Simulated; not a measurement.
WSeS sheet (P3m1):

```
W Se S
1.0
     3.25295    0.00000    0.00000
    -1.62648    2.81714    0.00000
     0.00000    0.00000   30.33489
W Se S
1 1 1
Direct
  0.00000 0.00000 0.31946
  0.66667 0.33333 0.26302
  0.66667 0.33333 0.37013
```

Task: How large are the leading components of χ(2) far below the gap, by density functional theory with PBE, without spin-orbit coupling?

Result: By program:

| component | unnamed code, PBE, with local fields (nm·pm/V) |
| --- | --- |
| xxy | 17.4 |
| xxz | 1.4 |
| yyy | 17.4 |
| yyz | 1.4 |
| zzz | 0.1 |

Sizes are given without sign. The space group P3m1 has no centre of inversion. A semilocal gap that is too small makes χ(2) too large.

Note: cells built here by substitution need not match a known phase.

Run times and hardware (PBE, WSeS, 3 atoms, k-mesh 9×9×1, cutoff 420 eV), all on 4 threads of Intel Xeon Platinum 8375C at 2.90GHz (Ice Lake), shared host:

| run | wall time |
| --- | --- |
| cell relaxation | 12 s |
| SCF and bands | 6.5 s |
| dielectric response | 10 min |

[Logs are printed without paths, hosts, clocks, repeated set-up lines and the standing remarks that a program may print on its own settings, such as how far it seeks lower states.]
